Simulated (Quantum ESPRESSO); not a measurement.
# Angle-resolved view of bilayer P, part 2 of 11

Wanted: the bands by layer, the work function or ionisation potential, and valence spectra of bilayer P.

Quantum ESPRESSO 7.5; DFT, PBE, plane waves, ultrasoft GBRV pseudopotentials, scalar-relativistic.

So far, gap on the k-mesh (eV): step 2 (the crystal that the slab is cut from: self-consistent run) 0.164.

## (3) The crystal that the slab is cut from: levels for the DOS

The levels for the density of states are solved on the fixed potential, without another SCF cycle.

The input, nscf.in:

```
&control
  calculation = 'nscf'
  prefix = 'pes'
  outdir = './tmp'
  pseudo_dir = './pp'
  verbosity = 'high'
/
&system
  ibrav = 0
  nat = 4
  ntyp = 1
  ecutwfc = 40.0
  ecutrho = 200.0
  occupations = 'smearing'
  nbnd = 22
  smearing = 'fd'
  degauss = 0.00147
/
&electrons
  conv_thr = 4e-09
  mixing_beta = 0.5
  electron_maxstep = 120
  diago_full_acc = .true.
/
ATOMIC_SPECIES
P 30.9738 p_pbe_v1.5.uspp.F.UPF
CELL_PARAMETERS angstrom
 1.658200000 -5.242000000 0.000000000
 1.658200000 5.242000000 0.000000000
 0.000000000 0.000000000 4.379300000
ATOMIC_POSITIONS crystal
P 0.398380000 0.601620000 0.419320000
P 0.101620000 0.898380000 0.919320000
P 0.601620000 0.398380000 0.580680000
P 0.898380000 0.101620000 0.080680000
K_POINTS automatic
12 12 8 0 0 0
```

Launch:

```
$ OMP_NUM_THREADS=1 mpirun -n 8 pw.x -nk 8 -in nscf.in > nscf.out
```

The program printed:

```text
[banner, memory and clock lines left out]
Program PWSCF v.7.5 starts

          URL

     Atomic positions and unit cell read from directory:
     ./tmp/pes.save/

     Message from routine setup:
     using ibrav=0 with symmetry is DISCOURAGED, use correct ibrav instead

     G-vector sticks info

     bravais-lattice index     =            0
     lattice parameter (alat)  =      10.3897  a.u.
     unit-cell volume          =     513.7658 (a.u.)^3
     number of atoms/cell      =            4
     number of atomic types    =            1
     number of electrons       =        20.00
     number of Kohn-Sham states=           22
     kinetic-energy cutoff     =      40.0000  Ry
     charge density cutoff     =     200.0000  Ry
     Exchange-correlation=  SLA  PW   PBX  PBC
                           (   1   4   3   4   0   0   0)

     celldm(1)=  10.389746  celldm(2)=   0.000000  celldm(3)=   0.000000
     celldm(4)=   0.000000  celldm(5)=   0.000000  celldm(6)=   0.000000

     crystal axes: (cart. coord. in units of alat)
               a(1) = (   0.301600  -0.953435   0.000000 )
               a(2) = (   0.301600   0.953435   0.000000 )
               a(3) = (   0.000000   0.000000   0.796524 )

     reciprocal axes: (cart. coord. in units 2 pi/alat)
               b(1) = (  1.657827 -0.524420  0.000000 )
               b(2) = (  1.657827  0.524420 -0.000000 )
               b(3) = ( -0.000000  0.000000  1.255456 )

     PseudoPot. # 1 for P  read from file:
     ./pp/p_pbe_v1.5.uspp.F.UPF
     Pseudo is Ultrasoft + core correction, Zval =  5.0
     Generated by new atomic code, or converted to UPF format
     Using radial grid of  903 points,  6 beta functions with:
                l(1) =   0
                l(2) =   0
                l(3) =   1
                l(4) =   1
                l(5) =   2
                l(6) =   2
     Q(r) pseudized with  8 coefficients,  rinner =    1.300   1.300   1.300
                                                       1.300   1.300

     atomic species   valence    mass     pseudopotential
     P                 5.00    30.97380     P ( 1.00)

      8 Sym. Ops., with inversion, found ( 4 have fractional translation)

                                    s                        frac. trans.

      isym =  1     identity

 cryst.   s( 1) = (     1          0          0      )
                  (     0          1          0      )
                  (     0          0          1      )

 cart.    s( 1) = (  1.0000000  0.0000000  0.0000000 )
                  (  0.0000000  1.0000000  0.0000000 )
                  (  0.0000000  0.0000000  1.0000000 )

      isym =  2     180 deg rotation - cart. axis [0,0,1]

 cryst.   s( 2) = (    -1          0          0      )    f =(  0.5000000 )
                  (     0         -1          0      )       (  0.5000000 )
                  (     0          0          1      )       (  0.5000000 )

 cart.    s( 2) = ( -1.0000000 -0.0000000  0.0000000 )    f =(  0.3015996 )
                  ( -0.0000000 -1.0000000  0.0000000 )       (  0.0000000 )
                  (  0.0000000  0.0000000  1.0000000 )       (  0.3982618 )

      isym =  3     180 deg rotation - cart. axis [0,1,0]

 cryst.   s( 3) = (     0         -1          0      )    f =(  0.5000000 )
                  (    -1          0          0      )       (  0.5000000 )
                  (     0          0         -1      )       (  0.5000000 )

 cart.    s( 3) = ( -1.0000000  0.0000000  0.0000000 )    f =(  0.3015996 )
                  ( -0.0000000  1.0000000  0.0000000 )       (  0.0000000 )
                  (  0.0000000  0.0000000 -1.0000000 )       (  0.3982618 )

      isym =  4     180 deg rotation - cart. axis [1,0,0]

 cryst.   s( 4) = (     0          1          0      )
                  (     1          0          0      )
                  (     0          0         -1      )

 cart.    s( 4) = (  1.0000000 -0.0000000  0.0000000 )
                  (  0.0000000 -1.0000000  0.0000000 )
                  (  0.0000000  0.0000000 -1.0000000 )

      isym =  5     inversion

 cryst.   s( 5) = (    -1          0          0      )
                  (     0         -1          0      )
                  (     0          0         -1      )

 cart.    s( 5) = ( -1.0000000 -0.0000000  0.0000000 )
                  ( -0.0000000 -1.0000000  0.0000000 )
                  (  0.0000000  0.0000000 -1.0000000 )

      isym =  6     inv. 180 deg rotation - cart. axis [0,0,1]

 cryst.   s( 6) = (     1          0          0      )    f =(  0.5000000 )
                  (     0          1          0      )       (  0.5000000 )
                  (     0          0         -1      )       (  0.5000000 )

 cart.    s( 6) = (  1.0000000  0.0000000  0.0000000 )    f =(  0.3015996 )
                  (  0.0000000  1.0000000  0.0000000 )       (  0.0000000 )
                  (  0.0000000  0.0000000 -1.0000000 )       (  0.3982618 )

      isym =  7     inv. 180 deg rotation - cart. axis [0,1,0]

 cryst.   s( 7) = (     0          1          0      )    f =(  0.5000000 )
                  (     1          0          0      )       (  0.5000000 )
                  (     0          0          1      )       (  0.5000000 )

 cart.    s( 7) = (  1.0000000 -0.0000000  0.0000000 )    f =(  0.3015996 )
                  (  0.0000000 -1.0000000  0.0000000 )       (  0.0000000 )
                  (  0.0000000  0.0000000  1.0000000 )       (  0.3982618 )

      isym =  8     inv. 180 deg rotation - cart. axis [1,0,0]

 cryst.   s( 8) = (     0         -1          0      )
                  (    -1          0          0      )
                  (     0          0          1      )

 cart.    s( 8) = ( -1.0000000  0.0000000  0.0000000 )
                  ( -0.0000000  1.0000000  0.0000000 )
                  (  0.0000000  0.0000000  1.0000000 )

   Cartesian axes

     site n.     atom                  positions (alat units)
         1        P      tau(   1) = (   0.3015996   0.1937761   0.3339983  )
         2        P      tau(   2) = (   0.3015996   0.7596586   0.7322600  )
         3        P      tau(   3) = (   0.3015996  -0.1937761   0.4625253  )
         4        P      tau(   4) = (   0.3015996  -0.7596586   0.0642635  )

   Crystallographic axes

     site n.     atom                  positions (cryst. coord.)
         1        P      tau(   1) = (  0.3983800  0.6016200  0.4193200  )
         2        P      tau(   2) = (  0.1016200  0.8983800  0.9193200  )
         3        P      tau(   3) = (  0.6016200  0.3983800  0.5806800  )
         4        P      tau(   4) = (  0.8983800  0.1016200  0.0806800  )

     number of k points=   215  Fermi-Dirac smearing, width (Ry)=  0.0015
[...]
k = 0.1382 0.0437-0.6277 (  2188 PWs)   bands (ev):

[...]
occupation numbers
[...]
k = 0.2763 0.0874 0.0000 (  2207 PWs)   bands (ev):

[...]
occupation numbers
[...]
k = 0.2763 0.0874 0.1569 (  2202 PWs)   bands (ev):

[...]
occupation numbers
[...]
k = 0.2763 0.0874 0.3139 (  2192 PWs)   bands (ev):

[...]
occupation numbers
[...]
k = 0.2763 0.0874 0.4708 (  2197 PWs)   bands (ev):

[...]
occupation numbers
[...]
k = 0.2763 0.0874-0.6277 (  2196 PWs)   bands (ev):

[...]
occupation numbers
[...]
k = 0.4145 0.1311 0.0000 (  2219 PWs)   bands (ev):

[...]
occupation numbers
[...]
k = 0.4145 0.1311 0.1569 (  2203 PWs)   bands (ev):

[...]
k = 0.4145 0.1311 0.3139 (  2197 PWs)   bands (ev):

[...]
k = 0.4145 0.1311 0.4708 (  2185 PWs)   bands (ev):

[...]
k = 0.4145 0.1311-0.6277 (  2186 PWs)   bands (ev):

[...]
k = 0.5526 0.1748-0.6277 (  2192 PWs)   bands (ev):

[...]
k = 0.6908 0.2185-0.6277 (  2188 PWs)   bands (ev):

[...]
k =-0.8289-0.2622 0.0000 (  2192 PWs)   bands (ev):

[...]
k =-0.8289-0.2622 0.1569 (  2188 PWs)   bands (ev):

[...]
k =-0.8289-0.2622 0.3139 (  2196 PWs)   bands (ev):

[...]
k =-0.8289-0.2622 0.4708 (  2190 PWs)   bands (ev):

[...]
k =-0.8289-0.2622-0.6277 (  2208 PWs)   bands (ev):

[...]
k = 0.2763 0.0000-0.6277 (  2196 PWs)   bands (ev):

[...]
k = 0.4145 0.0437-0.6277 (  2182 PWs)   bands (ev):

[...]
k = 0.5526 0.0874-0.6277 (  2186 PWs)   bands (ev):

[...]
k = 0.6908 0.1311-0.6277 (  2196 PWs)   bands (ev):

[...]
k = 0.8289 0.1748-0.6277 (  2200 PWs)   bands (ev):

[...]
k =-0.6908-0.3059 0.0000 (  2190 PWs)   bands (ev):

[...]
k =-0.6908-0.3059 0.1569 (  2181 PWs)   bands (ev):

[...]
k =-0.6908-0.3059 0.3139 (  2189 PWs)   bands (ev):

[...]
k =-0.6908-0.3059 0.4708 (  2190 PWs)   bands (ev):

[...]
k =-0.6908-0.3059-0.6277 (  2194 PWs)   bands (ev):

[...]
k =-0.5526-0.2622 0.0000 (  2197 PWs)   bands (ev):

[...]
k =-0.5526-0.2622 0.1569 (  2187 PWs)   bands (ev):

[...]
k =-0.5526-0.2622 0.3139 (  2187 PWs)   bands (ev):

[...]
k =-0.5526-0.2622 0.4708 (  2193 PWs)   bands (ev):

[...]
k =-0.5526-0.2622-0.6277 (  2200 PWs)   bands (ev):

[...]
k =-0.4145-0.2185 0.0000 (  2199 PWs)   bands (ev):

[...]
k =-0.4145-0.2185 0.1569 (  2202 PWs)   bands (ev):

[...]
k =-0.4145-0.2185 0.3139 (  2195 PWs)   bands (ev):

[...]
k =-0.4145-0.2185 0.4708 (  2191 PWs)   bands (ev):

[...]
k =-0.4145-0.2185-0.6277 (  2196 PWs)   bands (ev):

[...]
k =-0.2763-0.1748-0.6277 (  2206 PWs)   bands (ev):

[...]
k =-0.1382-0.1311-0.6277 (  2194 PWs)   bands (ev):

[...]
k =-0.0000-0.0874-0.6277 (  2192 PWs)   bands (ev):

[...]
k = 0.5526 0.0000-0.6277 (  2190 PWs)   bands (ev):

[...]
k = 0.6908 0.0437-0.6277 (  2196 PWs)   bands (ev):

[...]
k = 0.8289 0.0874-0.6277 (  2202 PWs)   bands (ev):

[...]
k = 0.9671 0.1311-0.6277 (  2206 PWs)   bands (ev):

[...]
k =-0.5526-0.3496-0.6277 (  2194 PWs)   bands (ev):

[...]
k =-0.4145-0.3059-0.6277 (  2194 PWs)   bands (ev):

[...]
k =-0.2763-0.2622 0.0000 (  2204 PWs)   bands (ev):

[...]
k =-0.2763-0.2622 0.1569 (  2203 PWs)   bands (ev):

[...]
k =-0.2763-0.2622 0.3139 (  2194 PWs)   bands (ev):

[...]
k =-0.2763-0.2622 0.4708 (  2199 PWs)   bands (ev):

[...]
k =-0.2763-0.2622-0.6277 (  2194 PWs)   bands (ev):

[...]
k =-0.1382-0.2185 0.0000 (  2206 PWs)   bands (ev):

[...]
k =-0.1382-0.2185 0.1569 (  2205 PWs)   bands (ev):

[...]
k =-0.1382-0.2185 0.3139 (  2199 PWs)   bands (ev):

[...]
k =-0.1382-0.2185 0.4708 (  2198 PWs)   bands (ev):

[...]
k =-0.1382-0.2185-0.6277 (  2198 PWs)   bands (ev):

[...]
k = 0.0000-0.1748 0.0000 (  2206 PWs)   bands (ev):

[...]
k = 0.0000-0.1748 0.1569 (  2208 PWs)   bands (ev):

[...]
k = 0.0000-0.1748 0.3139 (  2205 PWs)   bands (ev):

[...]
k = 0.0000-0.1748 0.4708 (  2197 PWs)   bands (ev):

[...]
k = 0.0000-0.1748-0.6277 (  2192 PWs)   bands (ev):

[...]
k = 0.8289 0.0000-0.6277 (  2202 PWs)   bands (ev):

[...]
k = 0.9671 0.0437 0.0000 (  2178 PWs)   bands (ev):

[...]
occupation numbers
[...]
k = 0.9671 0.0437 0.1569 (  2189 PWs)   bands (ev):

[...]
occupation numbers
[...]
k = 0.9671 0.0437 0.3139 (  2187 PWs)   bands (ev):

[...]
occupation numbers
[...]
k = 0.9671 0.0437 0.4708 (  2201 PWs)   bands (ev):

[...]
occupation numbers
[...]
k = 0.9671 0.0437-0.6277 (  2214 PWs)   bands (ev):

[...]
occupation numbers
[...]
0.0000   0.0000   0.0000   0.0000   0.0000   0.0000

          k = 1.1052 0.0874 0.0000 (  2187 PWs)   bands (ev):

[...]
14.0787  14.5057  15.0322  15.5853  16.7903  16.9538

     occupation numbers
[...]
0.0000   0.0000   0.0000   0.0000   0.0000   0.0000

          k = 1.1052 0.0874 0.1569 (  2182 PWs)   bands (ev):

[...]
13.5153  14.8142  15.2515  15.5075  16.2482  17.3183

     occupation numbers
     1.0000   1.0000   1.0000   1.0000   1.0000   1.0000   1.0000   1.0000
     1.0000   1.0000   0.0000   0.0000   0.0000   0.0000   0.0000   0.0000
     0.0000   0.0000   0.0000   0.0000   0.0000   0.0000

          k = 1.1052 0.0874 0.3139 (  2182 PWs)   bands (ev):

    -6.4413  -4.7673  -3.0600  -0.6842   0.8134   1.8826   3.5403   4.3354
     5.5298   6.1741   8.4065   9.4178   9.8277  10.9195  11.0193  12.3865
    13.6811  14.2278  15.0650  15.6098  17.2317  17.7588

     occupation numbers
     1.0000   1.0000   1.0000   1.0000   1.0000   1.0000   1.0000   1.0000
     1.0000   1.0000   0.0000   0.0000   0.0000   0.0000   0.0000   0.0000
     0.0000   0.0000   0.0000   0.0000   0.0000   0.0000

          k = 1.1052 0.0874 0.4708 (  2196 PWs)   bands (ev):

    -6.0819  -5.1712  -2.5653  -1.2978   0.6553   1.3225   3.6500   4.3316
     5.7295   6.2253   8.6767  10.0228  10.1439  10.8468  12.0073  12.2266
    13.5177  14.4438  15.0980  16.0013  16.9327  17.2914

     occupatio
```

The job ended after 2.2 min (8 MPI ranks of Arm Neoverse N1, shared host; 17 min of CPU time).

Numbers from this step:

| Item | Value |
| --- | --- |
| Fermi energy | 7.708 eV |

(Continued in part 3 of 11.)

[Logs are printed without paths, hosts, clocks, repeated set-up lines and the standing remarks that a program may print on its own settings, such as how far it seeks lower states.]

[Hosts, paths, dates, database ids (printed as entryN), source tags and the programs' standing remarks are cut or masked in the printed files.]

[Maps of the electrostatic potential energy from the unnamed code leave out the sawtooth potential of an applied field or a dipole correction, so their vacuum need not be flat; work functions include it.]
